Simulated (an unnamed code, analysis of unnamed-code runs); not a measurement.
# A hop of F in VInO4 (Cmcm), charge −1, part 3 of 3

How high is the barrier when F changes place in VInO4 (Cmcm)? The case: F_i hop between interstitial places, charge −1, in a cell of 48 host atoms with 1 F put in.

unnamed code; plane-wave PAW DFT, PBEsol; nudged elastic band between two relaxed defect structures at fixed charge in a uniform background.

So far: Starting point; Relaxation of the start point, charge −1; Relaxation of the end point, charge −1.

### 4. Nudged elastic band, charge −1

5 movable images are laid between the ends on a pair-potential path, which keeps atoms from colliding in the first guess. Each image feels the true force across the path and a spring force along it. The highest image is set to climb to the top of the path.

This step: plane-wave PAW DFT, PBEsol; nudged elastic band between two relaxed defect structures at fixed charge in a uniform background.

qm1.neb/input.yaml reads:

```yaml
crystal:
  lattice:
    - [0.0, 8.54727281, 6.6422475]
    - [5.73624805, 0.0, 6.6422475]
    - [5.73624805, 8.54727281, 0.0]
  atoms:
    - { symbol: V, position: [0.31095283, 0.94960549, 0.04636714] }
    - { symbol: V, position: [0.31110757, 0.95036763, 0.5493636] }
    - { symbol: V, position: [0.78840507, 0.43217357, 0.07736499] }
    - { symbol: V, position: [0.80494734, 0.44204164, 0.55840698] }
    - { symbol: V, position: [0.18437201, 0.5657779, 0.45871677] }
    - { symbol: V, position: [0.19762266, 0.55180308, 0.95013251] }
    - { symbol: V, position: [0.69402211, 0.05542558, 0.44663275] }
    - { symbol: V, position: [0.6998239, 0.05436448, 0.94071687] }
    - { symbol: In, position: [0.25304351, 0.25413997, 0.25533406] }
    - { symbol: In, position: [0.242797, 0.25603536, 0.74822675] }
    - { symbol: In, position: [0.75061159, 0.74643077, 0.25072097] }
    - { symbol: In, position: [0.77658175, 0.74252602, 0.73419017] }
    - { symbol: In, position: [0.00067912, -0.00193883, 0.00098295] }
    - { symbol: In, position: [0.00691775, -0.00666086, 0.48702912] }
    - { symbol: In, position: [0.50154439, 0.50315286, 0.00743819] }
    - { symbol: In, position: [0.49560278, 0.49913582, 0.50755643] }
    - { symbol: O, position: [0.14991629, 0.39585269, 0.10951073] }
    - { symbol: O, position: [0.15239788, 0.38420615, 0.59279152] }
    - { symbol: O, position: [0.65647634, 0.89514498, 0.09856649] }
    - { symbol: O, position: [0.65205601, 0.89908919, 0.60562344] }
    - { symbol: O, position: [0.15131597, 0.90403282, 0.09447961] }
    - { symbol: O, position: [0.15328608, 0.91922152, 0.5835526] }
    - { symbol: O, position: [0.63455102, 0.37481616, 0.12619236] }
    - { symbol: O, position: [0.64354199, 0.39868442, 0.60880419] }
    - { symbol: O, position: [0.36764637, 0.10488804, 0.3884929] }
    - { symbol: O, position: [0.35086213, 0.10947631, 0.89016996] }
    - { symbol: O, position: [0.84705536, 0.60079911, 0.40069813] }
    - { symbol: O, position: [0.79975219, 0.60091725, 0.93905405] }
    - { symbol: O, position: [0.35518552, 0.60083066, 0.39874893] }
    - { symbol: O, position: [0.35496117, 0.59788037, 0.90500213] }
    - { symbol: O, position: [0.84857943, 0.1114927, 0.39677194] }
    - { symbol: O, position: [0.85843003, 0.09855357, 0.89588739] }
    - { symbol: O, position: [0.01063581, 0.73790247, 0.01861223] }
    - { symbol: O, position: [0.00959707, 0.7548139, 0.46204071] }
    - { symbol: O, position: [0.51435747, 0.24049456, 0.01409353] }
    - { symbol: O, position: [0.50639538, 0.24010355, 0.51872203] }
    - { symbol: O, position: [0.49159894, 0.75809391, 0.4849459] }
    - { symbol: O, position: [0.49661801, 0.76493205, 0.97308665] }
    - { symbol: O, position: [0.99124533, 0.25682502, 0.48216559] }
    - { symbol: O, position: [0.98758096, 0.25943378, 0.98403666] }
    - { symbol: O, position: [0.24121209, 0.0214936, 0.23232] }
    - { symbol: O, position: [0.2344836, 0.01600956, 0.74072783] }
    - { symbol: O, position: [0.73109917, 0.50669776, 0.25475645] }
    - { symbol: O, position: [0.73910272, 0.51304265, 0.74267514] }
    - { symbol: O, position: [0.26977669, 0.48554629, 0.26333061] }
    - { symbol: O, position: [0.26975832, 0.47771143, 0.76553081] }
    - { symbol: O, position: [0.7672521, 0.97993225, 0.26063846] }
    - { symbol: O, position: [0.7726294, 0.98438526, 0.75291685] }
    - { symbol: F, position: [0.045873, 0.67021886, 0.67985849] }
total_charge: -1
basis:
  ecutwfc: 420
  xc_grid: 2
hamiltonian:
  xc: pbesol
kpoints:
  mp_grid: { grid: [1, 1, 1] }
scf:
  occupations: { method: fixed }
  max_iter: 150
output:
  forces: true
neb:
  images: 5
  f_tol: 0.05
  climbing: true
  initial_path: idpp
  max_iterations: 45
  order_check: false
  optimiser: lbfgs
  final_atoms:
    - { symbol: V, position: [0.30084995, 0.94364278, 0.06017088] }
    - { symbol: V, position: [0.31650161, 0.95368406, 0.54701074] }
[... 2 atom lines left out ...]
    - { symbol: V, position: [0.19257194, 0.55878252, 0.44876945] }
[... 2 atom lines left out ...]
    - { symbol: V, position: [0.71248465, 0.03898592, 0.93533847] }
[... 3 atom lines left out ...]
    - { symbol: In, position: [0.74389444, 0.76561457, 0.75617775] }
[... 1 atom line left out ...]
    - { symbol: In, position: [-0.01430218, 0.00726924, 0.51465803] }
[... 7 atom lines left out ...]
    - { symbol: O, position: [0.1687988, 0.91676023, 0.56881641] }
[... 5 atom lines left out ...]
    - { symbol: O, position: [0.83465658, 0.58322174, 0.90295686] }
[... 3 atom lines left out ...]
    - { symbol: O, position: [0.84736734, 0.11566726, 0.90380096] }
    - { symbol: O, position: [0.01369436, 0.73777578, 0.02599673] }
    - { symbol: O, position: [0.00584017, 0.7454699, 0.52079297] }
[... 11 atom lines left out ...]
    - { symbol: O, position: [0.26608432, 0.48534931, 0.76350328] }
[... 1 atom line left out ...]
    - { symbol: O, position: [0.72297411, 1.02830816, 0.75208962] }
    - { symbol: F, position: [-0.0862892, 0.83837602, 0.82295367] }
```

Started as:

```console
dft run input.yaml --threads 4 --pin off --max-ram 7536MiB --backend cpu --events-out ev --progress --plain --runs-dir out
```

Numbers of over 12 decimals in the logs are rounded to 6 here.

The log of the run:

```text
[...]
Warning: neb: disabling space-group detection — the band's intermediate images generally break the endpoint symmetry, so no spatial operation reduces the k-mesh or symmetrises the density, except that a semilocal band can use its path's symmetry ahead of [...]
[...]
parallel-image band execution: 4 concurrent image workers
NEB image 0
Crystal: 49 atoms, lattice volume = 651.329 Å³
Basis set: ecut = 420 eV, 12709 PW (Γ), exchange–correlation on 150×120×144 points (8 copies of the dense FFT grid, shifted against one another)
Bands: 253, of which v1, the nominal top of the filled ones, is band 204 counted from 1 (203 counted from 0)
Symmetry: 1 space group operations
k-points: 1
[...]
SCF iter   1: F=—  HF=-86042.686420 eV  |F-HF|=—  |Δ(HF+E_count)|=         —  Δρ=1.74e-2  dr2=1.42e0  ethr=1.77e-3  ⟨swp⟩=4.0  Hψ=717  notcnv=0  defer=47
[...]
SCF iter  14: F=-86042.212933 eV  HF=-86042.212933 eV  |F-HF|=1.91e-8  |Δ(HF+E_count)|=   1.57e-7  Δρ=2.85e-6  dr2=6.32e-8  ethr=2.45e-11  ⟨swp⟩=4.0  Hψ=718  notcnv=0
SCF 1 converged in 14 iterations: F = -86042.212933 eV  dr2 = 6.32e-8
[...]
NSCF: frozen V_eff on 1 k-points
NEB image 6
SCF iter   1: F=—  HF=-86042.690222 eV  |F-HF|=—  |Δ(HF+E_count)|=         —  Δρ=1.74e-2  dr2=1.43e0  ethr=1.77e-3  ⟨swp⟩=4.0  Hψ=777  notcnv=0  defer=47
[...]
SCF iter  14: F=-86042.207775 eV  HF=-86042.207775 eV  |F-HF|=1.16e-8  |Δ(HF+E_count)|=   1.38e-7  Δρ=2.68e-6  dr2=5.84e-8  ethr=2.45e-11  ⟨swp⟩=2.0  Hψ=770  notcnv=0
SCF 2 converged in 14 iterations: F = -86042.207775 eV  dr2 = 5.84e-8
[...]
NEB end point (image 0): max|allowed force component| = 1.897e-2 eV/Å (the criterion of neb.relax_end_points is 1.000e-2)
NEB end point (image 6): max|allowed force component| = 1.878e-2 eV/Å (the criterion of neb.relax_end_points is 1.000e-2)
NEB image 1
SCF iter   1: F=—  HF=-86042.401613 eV  |F-HF|=—  |Δ(HF+E_count)|=         —  Δρ=1.75e-2  dr2=1.45e0  ethr=1.77e-3  ⟨swp⟩=4.0  Hψ=771  notcnv=0  defer=46
[...]
SCF iter  14: F=-86041.913278 eV  HF=-86041.913278 eV  |F-HF|=7.42e-9  |Δ(HF+E_count)|=   1.44e-7  Δρ=2.55e-6  dr2=5.11e-8  ethr=2.45e-11  ⟨swp⟩=4.0  Hψ=704  notcnv=0
SCF 3 converged in 14 iterations: F = -86041.913278 eV  dr2 = 5.11e-8
NEB image 2
SCF iter   1: F=—  HF=-86042.059084 eV  |F-HF|=—  |Δ(HF+E_count)|=         —  Δρ=1.78e-2  dr2=1.58e0  ethr=1.77e-3  ⟨swp⟩=4.0  Hψ=773  notcnv=0  defer=46
[...]
SCF iter  14: F=-86041.534218 eV  HF=-86041.534218 eV  |F-HF|=2.94e-9  |Δ(HF+E_count)|=   9.36e-8  Δρ=2.24e-6  dr2=3.93e-8  ethr=2.45e-11  ⟨swp⟩=4.0  Hψ=711  notcnv=0
SCF 4 converged in 14 iterations: F = -86041.534218 eV  dr2 = 3.93e-8
NEB image 3
SCF iter   1: F=—  HF=-86041.931586 eV  |F-HF|=—  |Δ(HF+E_count)|=         —  Δρ=1.82e-2  dr2=1.69e0  ethr=1.77e-3  ⟨swp⟩=4.0  Hψ=773  notcnv=0  defer=46
[...]
SCF iter  14: F=-86041.376619 eV  HF=-86041.376619 eV  |F-HF|=2.58e-9  |Δ(HF+E_count)|=   1.32e-7  Δρ=2.64e-6  dr2=5.92e-8  ethr=2.45e-11  ⟨swp⟩=4.0  Hψ=753  notcnv=0
SCF 5 converged in 14 iterations: F = -86041.376619 eV  dr2 = 5.92e-8
NEB image 4
SCF iter   1: F=—  HF=-86042.040518 eV  |F-HF|=—  |Δ(HF+E_count)|=         —  Δρ=1.79e-2  dr2=1.60e0  ethr=1.77e-3  ⟨swp⟩=4.0  Hψ=773  notcnv=0  defer=46
[...]
SCF iter  14: F=-86041.510409 eV  HF=-86041.510409 eV  |F-HF|=5.82e-9  |Δ(HF+E_count)|=   7.95e-8  Δρ=2.27e-6  dr2=3.92e-8  ethr=2.45e-11  ⟨swp⟩=4.0  Hψ=711  notcnv=0
SCF 6 converged in 14 iterations: F = -86041.510409 eV  dr2 = 3.92e-8
NEB image 5
SCF iter   1: F=—  HF=-86042.374725 eV  |F-HF|=—  |Δ(HF+E_count)|=         —  Δρ=1.74e-2  dr2=1.46e0  ethr=1.77e-3  ⟨swp⟩=4.0  Hψ=718  notcnv=0  defer=47
[...]
SCF iter  14: F=-86041.886330 eV  HF=-86041.886330 eV  |F-HF|=2.19e-8  |Δ(HF+E_count)|=   1.32e-7  Δρ=2.77e-6  dr2=5.49e-8  ethr=2.45e-11  ⟨swp⟩=4.0  Hψ=710  notcnv=0
SCF 7 converged in 14 iterations: F = -86041.886330 eV  dr2 = 5.49e-8
NEB iter   1: max|band force component| = 9.915e-1 eV/Å  barrier→ = 0.8363 eV  barrier← = 0.8312 eV  Δτ_max = 0.0172 Å  (98 SCF iters)
NEB image 1
[...]
SCF iter  10: F=-86041.947719 eV  HF=-86041.947719 eV  |F-HF|=8.86e-9  |Δ(HF+E_count)|=   1.87e-8  Δρ=1.38e-6  dr2=1.78e-8  ethr=2.45e-11  ⟨swp⟩=4.0  Hψ=654  notcnv=0
SCF 8 converged in 10 iterations: F = -86041.947719 eV  dr2 = 1.78e-8
NEB image 2
[...]
SCF iter  10: F=-86041.614715 eV  HF=-86041.614715 eV  |F-HF|=2.12e-8  |Δ(HF+E_count)|=   3.51e-8  Δρ=2.50e-6  dr2=5.65e-8  ethr=2.45e-11  ⟨swp⟩=2.0  Hψ=770  notcnv=0
SCF 9 converged in 10 iterations: F = -86041.614715 eV  dr2 = 5.65e-8
NEB image 3
[...]
SCF iter  10: F=-86041.477627 eV  HF=-86041.477627 eV  |F-HF|=3.42e-8  |Δ(HF+E_count)|=   4.71e-8  Δρ=2.74e-6  dr2=6.68e-8  ethr=2.45e-11  ⟨swp⟩=2.0  Hψ=818  notcnv=0
SCF 10 converged in 10 iterations: F = -86041.477627 eV  dr2 = 6.68e-8
NEB image 4
[...]
SCF iter  10: F=-86041.587380 eV  HF=-86041.587380 eV  |F-HF|=5.31e-9  |Δ(HF+E_count)|=   2.57e-8  Δρ=2.87e-6  dr2=7.36e-8  ethr=2.45e-11  ⟨swp⟩=2.0  Hψ=816  notcnv=0
SCF 11 converged in 10 iterations: F = -86041.587380 eV  dr2 = 7.36e-8
NEB image 5
[...]
SCF iter  10: F=-86041.920660 eV  HF=-86041.920660 eV  |F-HF|=6.93e-9  |Δ(HF+E_count)|=   1.50e-8  Δρ=1.40e-6  dr2=1.81e-8  ethr=2.45e-11  ⟨swp⟩=4.0  Hψ=665  notcnv=0
SCF 12 converged in 10 iterations: F = -86041.920660 eV  dr2 = 1.81e-8
NEB iter   2: max|band force component| = 9.583e-1 eV/Å  barrier→ = 0.7353 eV  barrier← = 0.7301 eV  Δτ_max = 0.0570 Å  (50 SCF iters)
NEB image 1
[...]
SCF iter  10: F=-86042.002558 eV  HF=-86042.002558 eV  |F-HF|=3.06e-8  |Δ(HF+E_count)|=   6.50e-8  Δρ=2.80e-6  dr2=7.13e-8  ethr=2.45e-11  ⟨swp⟩=2.0  Hψ=840  notcnv=0
SCF 13 converged in 10 iterations: F = -86042.002558 eV  dr2 = 7.13e-8
NEB image 2
[...]
SCF iter  12: F=-86041.727317 eV  HF=-86041.727317 eV  |F-HF|=2.14e-8  |Δ(HF+E_count)|=   7.36e-9  Δρ=1.80e-6  dr2=2.87e-8  ethr=2.45e-11  ⟨swp⟩=2.0  Hψ=663  notcnv=0
SCF 14 converged in 12 iterations: F = -86041.727317 eV  dr2 = 2.87e-8
NEB image 3
[...]
SCF iter  12: F=-86041.607079 eV  HF=-86041.607078 eV  |F-HF|=3.23e-8  |Δ(HF+E_count)|=   1.10e-8  Δρ=1.97e-6  dr2=3.54e-8  ethr=2.45e-11  ⟨swp⟩=2.0  Hψ=729  notcnv=0
SCF 15 converged in 12 iterations: F = -86041.607079 eV  dr2 = 3.54e-8
NEB image 4
[...]
NEB iter  31: max|band force component| = 1.085e-1 eV/Å  barrier→ = 0.1445 eV  barrier← = 0.1393 eV  CI = image 3  Δτ_max = 0.0018 Å  (25 SCF iters)
NEB iter  32: max|band force component| = 5.200e-2 eV/Å  barrier→ = 0.1441 eV  barrier← = 0.1390 eV  CI = image 3  Δτ_max = 0.0031 Å  (27 SCF iters)
NEB iter  33: max|band force component| = 1.692e-1 eV/Å  barrier→ = 0.1439 eV  barrier← = 0.1387 eV  CI = image 3  Δτ_max = 0.0032 Å  (32 SCF iters)
NEB iter  34: max|band force component| = 8.163e-2 eV/Å  barrier→ = 0.1433 eV  barrier← = 0.1381 eV  CI = image 3  Δτ_max = 0.0012 Å  (29 SCF iters)
NEB iter  35: max|band force component| = 1.021e-1 eV/Å  barrier→ = 0.1431 eV  barrier← = 0.1379 eV  CI = image 3  Δτ_max = 0.0017 Å  (25 SCF iters)
NEB image 1
[...]
SCF iter   5: F=-86042.166701 eV  HF=-86042.166701 eV  |F-HF|=1.39e-8  |Δ(HF+E_count)|=   4.37e-8  Δρ=2.42e-6  dr2=4.02e-8  ethr=2.45e-11  ⟨swp⟩=2.0  Hψ=768  notcnv=0
SCF 178 converged in 5 iterations: F = -86042.166701 eV  dr2 = 4.02e-8
NEB image 2
[...]
SCF iter   5: F=-86042.085215 eV  HF=-86042.085215 eV  |F-HF|=2.29e-8  |Δ(HF+E_count)|=   4.97e-8  Δρ=3.79e-6  dr2=9.84e-8  ethr=2.45e-11  ⟨swp⟩=2.0  Hψ=816  notcnv=0
SCF 179 converged in 5 iterations: F = -86042.085215 eV  dr2 = 9.84e-8
NEB image 3
[...]
SCF iter   6: F=-86042.070132 eV  HF=-86042.070132 eV  |F-HF|=8.38e-9  |Δ(HF+E_count)|=  3.20e-10  Δρ=2.54e-6  dr2=5.21e-8  ethr=2.45e-11  ⟨swp⟩=4.0  Hψ=758  notcnv=0
SCF 180 converged in 6 iterations: F = -86042.070132 eV  dr2 = 5.21e-8
NEB image 4
[...]
SCF iter   5: F=-86042.095964 eV  HF=-86042.095964 eV  |F-HF|=8.95e-9  |Δ(HF+E_count)|=   2.96e-8  Δρ=2.25e-6  dr2=3.29e-8  ethr=2.45e-11  ⟨swp⟩=4.0  Hψ=748  notcnv=0
SCF 181 converged in 5 iterations: F = -86042.095964 eV  dr2 = 3.29e-8
NEB image 5
[...]
SCF iter   5: F=-86042.182839 eV  HF=-86042.182839 eV  |F-HF|=7.20e-9  |Δ(HF+E_count)|=   2.34e-8  Δρ=1.95e-6  dr2=2.53e-8  ethr=2.45e-11  ⟨swp⟩=3.0  Hψ=658  notcnv=0
SCF 182 converged in 5 iterations: F = -86042.182839 eV  dr2 = 2.53e-8
NEB image 1
[...]
NEB image 2
[...]
NEB image 4
[...]
NEB image 5
[...]
NEB image 3
[...]
the band table was solved once a step of the walk had ended and its energy, with any forces and stress, was formed, with the checks that follow a solve (950 applications of the Hamiltonian). They found nothing against the state; [...]
NEB iter  36: max|band force component| = 4.940e-2 eV/Å  barrier→ = 0.1428 eV  barrier← = 0.1376 eV  CI = image 3  Δτ_max = 0.0000 Å  (26 SCF iters)
SCF converged after 6 iterations
Free energy (F): -86042.070132 eV
[...]
Internal energy: -86042.070132 eV  (E = F + TS)
E sigma→0 (E₀):  -86042.070132 eV
Fermi energy:    5.673296 eV
[...]
--- Forces (eV/Å), atoms counted from 1 ---
  atom   1  V      0.00263615     0.01080090    -0.00670397
  atom   2  V      0.00152456     0.00045642     0.00362377
  [... 2 atoms left out ...]
  atom   5  V      0.00636210    -0.00574479    -0.00637076
  [... 6 atoms left out ...]
  atom  12  In     0.00010974    -0.01566643    -0.01086832
  [... 1 atom left out ...]
  atom  14  In     0.00144558     0.01447778    -0.01429081
  [... 7 atoms left out ...]
  atom  22  O      0.00977494     0.01895096     0.03012607
  [... 5 atoms left out ...]
  atom  28  O     -0.01812916     0.03352479     0.00681142
  [... 4 atoms left out ...]
  atom  33  O     -0.00581675    -0.00570867     0.00019396
  atom  34  O     -0.01399104    -0.01775737    -0.01877469
  [... 11 atoms left out ...]
  atom  46  O      0.00208875    -0.00215585     0.00199322
  [... 1 atom left out ...]
  atom  48  O      0.01472305    -0.01442586    -0.01867312
  atom  49  F     -0.00267214    -0.03696351     0.03618489
  max |Σ_I F_I| component: 1.22e-4 eV/Å
--- Band table (eV) ---
[...]
this run last wrote the band of iteration 36 to <dir>
--- NEB band (7 images, 36 band iterations, 1466 SCF iterations) ---
  forward barrier  = 0.142801 eV
  backward barrier = 0.137643 eV
  climbing image's point = of an order that was not read
  energies are F+E_penalty+E_count in eV, relative to image 0
  image     s (Å)  Δ vs image 0  max|band force component| (eV/Å)
      0    0.0000      0.000000                                 —
      1    0.4198      0.046232                          3.537e-2
      2    0.8362      0.127717                          4.242e-2
  *   3    1.2483      0.142801                          4.940e-2
      4    1.6854      0.116969                          3.873e-2
      5    2.1227      0.030094                          3.836e-2
      6    2.5594      0.005158                                 —
  climbing-image geometry (image 3):
  cell:  # Å, volume = 651.3292 Å³
    - [0.0, 8.54727281, 6.6422475]
    - [5.73624805, 0.0, 6.6422475]
    - [5.73624805, 8.54727281, 0.0]
  atoms:
    - { symbol: V, position: [0.305678, 0.946414, 0.054469] }
    - { symbol: V, position: [0.322774, 0.957701, 0.543456] }
    - { symbol: V, position: [0.788952, 0.422813, 0.080224] }
    - { symbol: V, position: [0.805908, 0.446584, 0.555886] }
    - { symbol: V, position: [0.191352, 0.561679, 0.444898] }
    - { symbol: V, position: [0.198945, 0.551592, 0.950412] }
    - { symbol: V, position: [0.696137, 0.054107, 0.447807] }
    - { symbol: V, position: [0.696574, 0.056574, 0.939500] }
    - { symbol: In, position: [0.253412, 0.245116, 0.256006] }
    - { symbol: In, position: [0.243853, 0.256300, 0.752923] }
    - { symbol: In, position: [0.751928, 0.748309, 0.246116] }
    - { symbol: In, position: [0.764662, 0.754028, 0.748057] }
    - { symbol: In, position: [0.001291, -0.003136, -0.001564] }
    - { symbol: In, position: [-0.003238, -0.008911, 0.510732] }
    - { symbol: In, position: [0.508651, 0.498931, 0.002581] }
    - { symbol: In, position: [0.494955, 0.503027, 0.506442] }
    - { symbol: O, position: [0.152804, 0.393859, 0.108039] }
    - { symbol: O, position: [0.138170, 0.408299, 0.610373] }
    - { symbol: O, position: [0.655988, 0.891697, 0.093598] }
    - { symbol: O, position: [0.653969, 0.895880, 0.605354] }
    - { symbol: O, position: [0.150601, 0.898072, 0.096871] }
    - { symbol: O, position: [0.169668, 0.928546, 0.570194] }
    - { symbol: O, position: [0.630938, 0.368702, 0.133399] }
    - { symbol: O, position: [0.644399, 0.404608, 0.604849] }
    - { symbol: O, position: [0.375508, 0.116145, 0.385176] }
    - { symbol: O, position: [0.346356, 0.107146, 0.899041] }
    - { symbol: O, position: [0.851883, 0.601929, 0.395097] }
    - { symbol: O, position: [0.812187, 0.577650, 0.928078] }
    - { symbol: O, position: [0.346066, 0.609540, 0.406098] }
    - { symbol: O, position: [0.357024, 0.596512, 0.904812] }
    - { symbol: O, position: [0.853874, 0.102289, 0.399613] }
    - { symbol: O, position: [0.860497, 0.096531, 0.890233] }
    - { symbol: O, position: [0.012585, 0.737285, 0.019275] }
    - { symbol: O, position: [0.012452, 0.744535, 0.477854] }
    - { symbol: O, position: [0.511326, 0.241615, 0.021200] }
    - { symbol: O, position: [0.507725, 0.240782, 0.521680] }
    - { symbol: O, position: [0.497521, 0.760939, 0.482096] }
    - { symbol: O, position: [0.494494, 0.762181, 0.981039] }
    - { symbol: O, position: [0.990771, 0.258277, 0.485191] }
    - { symbol: O, position: [0.988573, 0.251381, 0.991191] }
    - { symbol: O, position: [0.232342, 0.016794, 0.242477] }
    - { symbol: O, position: [0.237300, 0.020474, 0.740453] }
    - { symbol: O, position: [0.729407, 0.509602, 0.252283] }
    - { symbol: O, position: [0.737474, 0.519969, 0.739996] }
    - { symbol: O, position: [0.272548, 0.480296, 0.259838] }
    - { symbol: O, position: [0.266640, 0.482946, 0.764851] }
    - { symbol: O, position: [0.767971, 0.980718, 0.261038] }
    - { symbol: O, position: [0.731908, 1.024371, 0.757226] }
    - { symbol: F, position: [-0.029525, 0.772486, 0.731166] }
```

Elapsed: 13 min, on 4 threads of Arm Neoverse V2, shared host; peak memory 2.8 GiB.

Reading the cycles: dr2 is the Hartree energy of the density residual (eV), the measure of convergence; HF is the Harris–Foulkes estimate of the energy, which meets the free energy F at convergence.

Images along the path:

```tsv
image	path (Å)	energy (eV)	F49: x, y, z (Å)
0	0.000	0.0000	7.744, 6.203, 4.756
1	0.420	0.0462	7.978, 6.080, 4.860
2	0.836	0.1277	8.303, 6.017, 4.909
3	1.248	0.1428	8.625, 5.997, 4.935
4	1.685	0.1170	8.972, 6.016, 4.941
5	2.123	0.0301	9.308, 6.106, 4.936
6	2.559	0.0052	9.530, 6.296, 4.996
```

This step gave:

| Property | Result |
| --- | --- |
| free energy | -86042.0701 eV |
| barrier forward | 0.1428 eV |
| barrier backward | 0.1376 eV |
| end less start | 0.005158 eV |
| hop length | 1.804 Å |

Track of the atom that was set to move:

```tsv
image	x (Å)	y (Å)	z (Å)	nearest neighbour	distance (Å)
0	7.744	6.203	4.756	V	2.01
1	7.978	6.08	4.86	V	2.191
2	8.303	6.017	4.909	In	2.207
3	8.625	5.997	4.935	In	2.197
4	8.972	6.016	4.941	In	2.241
5	9.308	6.106	4.936	V	2.115
6	9.53	6.296	4.996	V	1.949
```

The band met its tolerance of 0.05 eV/Å after 36 iterations, with image 3 on top (the start counts as 0). F49, which moves farthest between the ends, has 1 V at 2.01 Å nearest at the start and 2 In at 2.20 to 2.32 Å and 4 O at 2.37 to 2.42 Å at the top.

### 5. Outcome

```
barrier forward                         : 0.14 eV
barrier backward                        : 0.14 eV
end less start                          : 0.01 eV
hop length                              : 1.80 Å
band iterations, as the log counts them : 36
```

**Reading.** The top of the band lies 0.14 eV above the start and 0.14 eV above the end. With an assumed prefactor of 1e13 per second it gives one hop a second along this one path at about 60 K; whether such hops link up through the crystal wasn't checked. The order of the top as a saddle was not checked for all atoms, so a bent path could be lower. No image-charge correction is applied; it largely cancels along a path if the charge stays localised alike. Keep in mind: sampling at the zone centre alone can move energies of charged and open-shell states by tenths of an eV or more in cells of this size; periodic copies of the defect are only 8.8 Å apart; spin–orbit coupling, which can matter with heavy atoms, is left out.

[Logs are printed without paths, hosts, clocks, repeated set-up lines and the standing remarks that a program may print on its own settings, such as how far it seeks lower states.]

[Hosts, paths, dates, database ids (printed as entryN), source tags and the programs' standing remarks are cut or masked in the printed files.]
